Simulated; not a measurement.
## Bands by layer and vacuum level of the (111) face of bcc K (12-atom slab)

How far below the vacuum do the levels of the (111) face of bcc K (12-atom slab) lie, and where along the normal do they sit?

Program: an electronic-structure code. Level of theory: DFT, PBEsol, plane-wave PAW, default files, scalar-relativistic. Results are calculated unless marked as measured.

The database entry behind the starting cell lists a temperature near 5 K, so it need not match the best structure at ambient conditions.

### 1. The starting structure

Symmetry: Im-3m, No. 229, cubic system. The conventional cell has a = 5.225 Å, b = 5.225 Å, c = 5.225 Å, α = 90.00°, β = 90.00°, γ = 90.00°. K has 8 K at 4.52 Å nearest.

Structure file:

```cif
data_structure
_symmetry_space_group_name_H-M 'P 1'
_symmetry_Int_Tables_number 1
_cell_length_a 4.5250
_cell_length_b 4.5250
_cell_length_c 4.5250
_cell_angle_alpha 109.471
_cell_angle_beta 109.471
_cell_angle_gamma 109.471
_cell_volume 71.32
loop_
_atom_site_label
_atom_site_type_symbol
_atom_site_fract_x
_atom_site_fract_y
_atom_site_fract_z
_atom_site_occupancy
K1 K 0.00000 0.00000 0.00000 1
```

### 2. The crystal that the slab is cut from

The crystal itself, as given and without relaxation, is the reference for what the surface changes.

The input, input.yaml:

```yaml
crystal:
  lattice:
    - [-2.6125, 2.6125, 2.6125]
    - [2.6125, -2.6125, 2.6125]
    - [2.6125, 2.6125, -2.6125]
  atoms:
    - { symbol: K, position: [0.0, 0.0, 0.0] }
kpoints:
  mp_grid: { grid: [6, 6, 6] }
scf:
  occupations: { method: fermi_dirac, width: 0.05 }
  n_extra_bands: 4
hamiltonian:
  xc: pbesol
  pseudopotentials: { kind: paw }
output:
  forces: true
  stress: true
```

Launch:

```
$ dft run input.yaml --threads 4 --pin off --max-ram 12288MiB --backend cpu --events-out ev --progress --plain --runs-dir out
```

Numbers of over 12 decimals in the logs are rounded to 6 here.

What it wrote:

```text
scf.n_extra_bands = 4 over 5 filled bands (N_el = 9.0): the run solves 9 bands
Engine: dft, x86_64-unknown-linux-gnu
Pseudopotentials: kind: paw
Pseudopotential: K, paw, valence charge 9, recommended cutoff 420 eV (normal), K.paw
Functional definition: PBEsol
  exchange = pbesol_x
  correlation = pbesol_c
Crystal: 1 atoms, lattice volume = 71.323 Å³
Basis set: ecut = 420 eV, 1433 PW (Γ), exchange–correlation on 64×64×64 points (8 copies of the dense FFT grid, shifted against one another)
Bands: 9, of which v1, the nominal top of the filled ones, is band 5 counted from 1 (4 counted from 0)
Symmetry: 48 space group operations
Space group: Im-3m (ITA 229), of the structure as read, at distance tolerance 4.1e-5 Å
k-points: 16 of 216
Non-local potential: K, projectors of the file, l = 0: 3, l = 1: 2, l = 2: 2
PAW form: soft (Blöchl's): semilocal exchange-correlation on the pseudo side does not see the compensation charge
PAW frozen core: K, regenerated for the run's functional, and the local potential with it (the file was generated under x = pbe(κ = 0.804, μ = 0.219515), c = pbe(β = 0.066725))
PAW one-centre angular grid: K, 110 points (default); XC on 64 Gauss nodes
Initial density: superposition of atomic densities (neutral atoms: chi_scale 0, normalization atom), corrected by the library's trained network
Initial wavefunctions: pseudopotential atomic-orbital guess
Functional: x = pbesol(κ = 0.804, μ = 0.123457), c = pbesol(β = 0.046)
SCF iter   1: F=—  HF=-1516.016535 eV  |F-HF|=—  |Δ(HF+E_count)|=         —  Δρ=1.26e-3  dr2=6.39e-4  ethr=1.77e-3  ⟨swp⟩=5.3  Hψ=1058  notcnv=0
preconditioner: auto → none  [insulator: Δε(μ)=0.281 eV  Ē_g=4.223 eV  σ=0.050 eV  W_gap=0.56  n_scr=12 (ndim 8)  ℏωp=4.4 eV  f_vac=0.000  D(μ)=2.20/eV (n_scr^D=12)  ε∞_Penn≈2.1]
SCF iter   2: F=—  HF=-1516.016136 eV  |F-HF|=—  |Δ(HF+E_count)|=   3.99e-4  Δρ=4.60e-4  dr2=3.64e-5  ethr=7.10e-6  ⟨swp⟩=2.2  Hψ=344  notcnv=0
SCF iter   3: F=—  HF=-1516.016156 eV  |F-HF|=—  |Δ(HF+E_count)|=   2.08e-5  Δρ=2.19e-4  dr2=7.82e-6  ethr=4.04e-7  ⟨swp⟩=2.1  Hψ=215  notcnv=0
SCF iter   4: F=—  HF=-1516.016165 eV  |F-HF|=—  |Δ(HF+E_count)|=   8.57e-6  Δρ=1.45e-5  dr2=1.09e-7  ethr=8.69e-8  ⟨swp⟩=2.5  Hψ=217  notcnv=0
iter 5 did not close the SCF: its close was put off for the readings that it lacked (scf_convergence_deferred on its scf_iter line)
SCF iter   5: F=-1516.016165 eV  HF=-1516.016165 eV  |F-HF|=1.61e-10  |Δ(HF+E_count)|=   3.49e-8  Δρ=3.78e-7  dr2=5.95e-11  ethr=1.21e-9  ⟨swp⟩=2.0  Hψ=207  notcnv=0
SCF iter   6: F=-1516.016165 eV  HF=-1516.016165 eV  |F-HF|=1.30e-11  |Δ(HF+E_count)|=  1.23e-10  Δρ=1.66e-7  dr2=1.72e-11  ethr=1.00e-12  ⟨swp⟩=1.0  Hψ=425  notcnv=0
SCF 1 converged in 6 iterations: F = -1516.016165 eV  dr2 = 1.72e-11
  greatest PAW one-centre occupation: 0.987 electrons in one spin orbital (limit 2), on the K atom at site 0 (counted from 0), in its partial waves of l = 0
SCF converged after 6 iterations
Free energy (F): -1516.016165 eV
Harris-Foulkes:  -1516.016165 eV  (|F-HF|=1.30e-11)
Internal energy: -1516.000741 eV  (E = F + TS)
E sigma→0 (E₀):  -1516.008453 eV
Entropy (-TS):   -0.015424 eV (-15.424 meV/atom)
Fermi energy:    1.856115 eV
--- Per-component energies (eV) ---
  E_band       = -141.292998
  E_kinetic    = 251.986272
  E_local      = -747.850293  (includes V_loc(G=0)·N_el)
  E_nonlocal   = 13.816979
  E_hartree    = 265.929089
  E_xc         = -131.987220
  E_vxc        = -161.688684  (∫ρ·V_xc dr)
  E_paw        = -761.812311  (= ΣΔE_a)
  E_vpaw       = -29.415335  (= ΣTr[D̂ρ^β])
  E_aug_tail   = -0.000003  (compensation charges beyond the density's cutoff)
  E_ewald      = -406.191138
  E_core_change = 0.107885  (= ΣΔE_core)
  E_smearing   = -0.015424  (= −TS)
  E_closure    = -0.000000  (closes the sum)
  Σ components = -1516.016165   (vs F -1516.016165, Δ=0.00e0)
--- Forces (eV/Å), atoms counted from 1 ---
  atom   1  K     -0.00000000     0.00000000    -0.00000000
  max |Σ_I F_I| component: 3.80e-32 eV/Å
--- Stress (GPa, compression-positive) ---
        0.008300      -0.000000       0.000000
       -0.000000       0.008300      -0.000000
       -0.000000       0.000000       0.008300
  P = ⅓ Tr σ = 0.0083 GPa (0.083 kbar)
```

The job ended after 0.37 s (4 threads of Intel Xeon 6975P-C (Granite Rapids), shared host; peak memory 0.35 GiB; 0.82 s of CPU time).

Reading the cycles: dr2 is the Hartree energy of the density residual (eV), the measure of convergence; HF is the Harris–Foulkes estimate of the energy, which meets the free energy F at convergence.

This step gave:

* free energy: -1516.0162 eV
* energy at zero smearing: -1516.0085 eV
* smearing term TS: 0.01542 eV
* Fermi energy: 1.856 eV
* symmetry operations: 48
* pressure: 0.008300 GPa

The run ends at a pressure of 0.01 GPa.

### 3. Relaxing the atoms

System of this step: K. The cell holds 12 atoms: 12 K. Its edges and angles: a = 7.389 Å, b = 7.389 Å, c = 29.592 Å, α = 90.0°, β = 90.0°, γ = 60.0°. It derives from K. How the cell was made: stoichiometric; both faces alike. Regions: L1, 1 atom (1 K); L2, 1 atom (1 K); L3, 1 atom (1 K); mid, 2 atoms (2 K); rest, 7 atoms (7 K). Vacuum lies along c.

The cut or typed positions aren't at rest, and spectra shift with geometry, so the relaxation comes first. 4 atoms are held to stand for the bulk.

The input, input.yaml:

```yaml
crystal:
  lattice:
    - [7.3892658634, 0.0, 0.0]
    - [3.6946329317, 6.399291953, 0.0]
    - [0.0, 0.0, 29.5916033608]
  atoms:
    - { symbol: K, position: [0.0, 0.0, 0.780343095] }
    - { symbol: K, position: [0.333333333, 0.333333333, 0.729371623] }
    - { symbol: K, position: [0.666666667, 0.666666667, 0.678400152] }
    - { symbol: K, position: [0.0, 0.0, 0.62742868] }
    - { symbol: K, position: [0.333333333, 0.333333333, 0.576457208] }
    - { symbol: K, position: [0.666666667, 0.666666667, 0.525485736] }
    - { symbol: K, position: [0.0, 0.0, 0.474514264] }
    - { symbol: K, position: [0.333333333, 0.333333333, 0.423542792] }
    - { symbol: K, position: [0.666666667, 0.666666667, 0.37257132] }
    - { symbol: K, position: [0.0, 0.0, 0.321599848] }
    - { symbol: K, position: [0.333333333, 0.333333333, 0.270628377] }
    - { symbol: K, position: [0.666666667, 0.666666667, 0.219656905] }
kpoints:
  mp_grid: { grid: [6, 6, 1] }
scf:
  occupations: { method: fermi_dirac, width: 0.05 }
  n_extra_bands: 11
hamiltonian:
  xc: pbesol
  pseudopotentials: { kind: paw }
output:
  forces: true
  write_potential: true
  volumetric_format: []
relax:
  f_tol: 0.03
  max_steps: 45
  constraints: [{ sites: [4, 5, 6, 7] }]
```

What it wrote:

```text
[...]
Crystal: 12 atoms, lattice volume = 1399.271 Å³
Basis set: ecut = 420 eV, 27447 PW (Γ), exchange–correlation on 100×100×400 points (8 copies of the dense FFT grid, shifted against one another)
Bands: 65, of which v1, the nominal top of the filled ones, is band 54 counted from 1 (53 counted from 0)
Symmetry: 12 space group operations
[...]
k-points: 7 of 36
[...]
SCF iter   1: F=—  HF=-18191.519832 eV  |F-HF|=—  |Δ(HF+E_count)|=         —  Δρ=1.35e-3  dr2=1.04e0  ethr=1.77e-3  ⟨swp⟩=15.4  Hψ=2496  notcnv=0
[...]
SCF iter   6: F=-18191.467735 eV  HF=-18191.467737 eV  |F-HF|=1.77e-6  |Δ(HF+E_count)|=   6.11e-6  Δρ=8.50e-6  dr2=5.14e-6  ethr=2.08e-8  ⟨swp⟩=16.6  Hψ=4072  notcnv=0
SCF 1 converged in 6 iterations: F = -18191.467735 eV  dr2 = 5.14e-6
[...]
relax step   1: F+E_penalty+E_count = -18191.46773516 eV  Δ(F+E_penalty+E_count) = +0.000e0 eV  max|allowed force component| = 5.304e-2 eV/Å  Δτ_max = 0.0000 Å  (6 SCF iters, dr2 threshold 2.25e-5 eV, accepted)
[...]
iter 1 solved again at ethr=1.40e-7 eV; its pass at ethr=3.10e-3 eV (dr2=1.52e-4 eV) is discarded
[...]
SCF iter   5: F=-18191.470526 eV  HF=-18191.470526 eV  |F-HF|=1.83e-8  |Δ(HF+E_count)|=   4.71e-8  Δρ=1.27e-6  dr2=4.51e-8  ethr=9.26e-11  ⟨swp⟩=12.1  Hψ=2928  notcnv=0
SCF 2 converged in 5 iterations: F = -18191.470526 eV  dr2 = 4.51e-8
relax step   2: F+E_penalty+E_count = -18191.47052626 eV  Δ(F+E_penalty+E_count) = -2.791e-3 eV  max|allowed force component| = 4.887e-2 eV/Å  Δτ_max = 0.0149 Å  (5 SCF iters, accepted)
SCF iter   1: F=—  HF=-18191.484683 eV  |F-HF|=—  |Δ(HF+E_count)|=         —  Δρ=5.21e-4  dr2=6.63e-3  ethr=1.16e-4  ⟨swp⟩=8.9  Hψ=1661  notcnv=0
[...]
SCF iter   7: F=-18191.485260 eV  HF=-18191.485261 eV  |F-HF|=3.93e-8  |Δ(HF+E_count)|=   5.95e-8  Δρ=1.24e-6  dr2=7.69e-8  ethr=9.26e-11  ⟨swp⟩=11.9  Hψ=2924  notcnv=0
SCF 3 converged in 7 iterations: F = -18191.485260 eV  dr2 = 7.69e-8
[...]
relax step   3: F+E_penalty+E_count = -18191.48526050 eV  Δ(F+E_penalty+E_count) = -1.473e-2 eV  max|allowed force component| = 4.926e-3 eV/Å  Δτ_max = 0.1714 Å  (7 SCF iters, accepted)
NSCF: frozen V_eff on 7 k-points
the band table was solved once a step of the walk had ended and its energy, with any forces and stress, was formed, with the checks that follow a solve (2443 applications of the Hamiltonian). They found nothing against the state; the energy, forces and stress were not computed again (output.eigenvalues in the input reference)
WARN: The output density's exchange-correlation potential varies sharply where the density is thin. Do not read a vacuum level from v_tot or v_xc, or from such a field of the output density. On a cell that repeats whose density bears no net charge and no dipole along the vacuum's axis use v_es (v_loc + v_h of the components); under efield.dipole_correction with no amplitude use v_es + v_field, which holds any externa [...]
SCF converged after 7 iterations
Free energy (F): -18191.485260 eV
[...]
Internal energy: -18191.388056 eV  (E = F + TS)
E sigma→0 (E₀):  -18191.436658 eV
Entropy (-TS):   -0.097205 eV (-8.100 meV/atom)
Fermi energy:    0.312526 eV
[...]
--- Forces (eV/Å), atoms counted from 1 ---
  atom   1  K      0.00000000     0.00000000     0.00426319
  atom   2  K     -0.00000000     0.00000000    -0.00067977
  atom   3  K      0.00000000    -0.00000000    -0.00167659
  atom   4  K     -0.00000000    -0.00000000    -0.00492609
  atom   5  K     -0.00000000    -0.00000000    -0.02113317
  atom   6  K     -0.00000000     0.00000000     0.02624792
  atom   7  K     -0.00000000    -0.00000000    -0.02624792
  atom   8  K     -0.00000000     0.00000000     0.02113317
  atom   9  K      0.00000000     0.00000000     0.00492609
  atom  10  K      0.00000000     0.00000000     0.00167659
  atom  11  K     -0.00000000    -0.00000000     0.00067977
  atom  12  K     -0.00000000    -0.00000000    -0.00426319
  max |Σ_I F_I| component: 1.73e-18 eV/Å
--- Band table (eV; the first three rows and the last of 7) ---
  k-point 0: bands = [... 50 lower, -1.0724, -0.4458, 0.2232, 0.8793, 1.4408, 1.5407, 1.5407, 1.5583, ... 7 higher]
  k-point 1: bands = [... 50 lower, -0.9617, -0.3428, 0.3157, 0.7809, 0.9621, 0.9839, 1.2699, 1.2924, ... 7 higher]
  k-point 2: bands = [... 50 lower, -0.6368, -0.0744, -0.0312, 0.1663, 0.5680, 0.5885, 0.9605, 1.1033, ... 7 higher]
  k-point 6: bands = [... 50 lower, -0.4766, -0.2475, -0.2268, -0.2268, 0.1835, 0.1942, 0.1942, 0.7355, ... 7 higher]
--- Relaxed structure (3 steps of the walk, 3 accepted, 0 SCFs on fresh bases) ---
  F+E_penalty+E_count = -18191.48526050 eV   max|allowed force component| = 4.926e-3 eV/Å
  atoms:
    - { symbol: K, position: [5.387267326179494e-19, -1.0774534652358987e-18, 0.774047] }
    - { symbol: K, position: [0.333333, 0.333333, 0.725575] }
    - { symbol: K, position: [0.666667, 0.666667, 0.683544] }
    - { symbol: K, position: [1.1871248931303398e-19, -2.3742497862606786e-19, 0.626041] }
    - { symbol: K, position: [0.333333, 0.333333, 0.576457208] }
    - { symbol: K, position: [0.666667, 0.666667, 0.525485736] }
    - { symbol: K, position: [0.0, 0.0, 0.474514264] }
    - { symbol: K, position: [0.333333, 0.333333, 0.423543] }
    - { symbol: K, position: [0.666667, 0.666667, 0.373959] }
    - { symbol: K, position: [4.400998904662042e-19, -8.801997809324092e-19, 0.316456] }
    - { symbol: K, position: [0.333333, 0.333333, 0.274425] }
    - { symbol: K, position: [0.666667, 0.666667, 0.225953] }
```

Elapsed: 40 s, on 4 threads; peak memory 2.4 GiB.

Relaxation path:

```tsv
step	energy less that of the first step (eV)	largest force component (eV/Å)
1	0.0000	0.0530
2	-0.0028	0.0489
3	-0.0175	0.0049
```

The run keeps the 12 symmetry operations that it works with, so distortions that break them were not tested.

The atoms that moved most (Å):

```tsv
atom	dx	dy	dz	length
K1	0.000	0.000	-0.186	0.186
K12	0.000	0.000	0.186	0.186
K10	0.000	0.000	-0.152	0.152
K3	0.000	0.000	0.152	0.152
K2	0.000	0.000	-0.112	0.112
K11	0.000	0.000	0.112	0.112
K9	0.000	0.000	0.041	0.041
K4	0.000	0.000	-0.041	0.041
```

This step gave:

| Property | Result |
| --- | --- |
| free energy | -18191.4853 eV |
| energy at zero smearing | -18191.4367 eV |
| smearing term TS | 0.09720 eV |
| Fermi energy | 0.3125 eV |
| symmetry operations | 12 |
| work function, upper face | 2.223 eV |
| work function, lower face | 2.223 eV |

The relaxation ends 1.5 meV an atom lower, with a largest force component of 0.0049 eV/Å on the free atoms.

(Part 1 of 3 ends here.)

[Logs are printed without paths, hosts, clocks, repeated set-up lines and the standing remarks that a program may print on its own settings, such as how far it seeks lower states.]

[Hosts, paths, dates, database ids (printed as entryN), source tags and the programs' standing remarks are cut or masked in the printed files.]

[Maps of the electrostatic potential energy from the program leave out the sawtooth potential of an applied field or a dipole correction, so their vacuum need not be flat; work functions include it.]
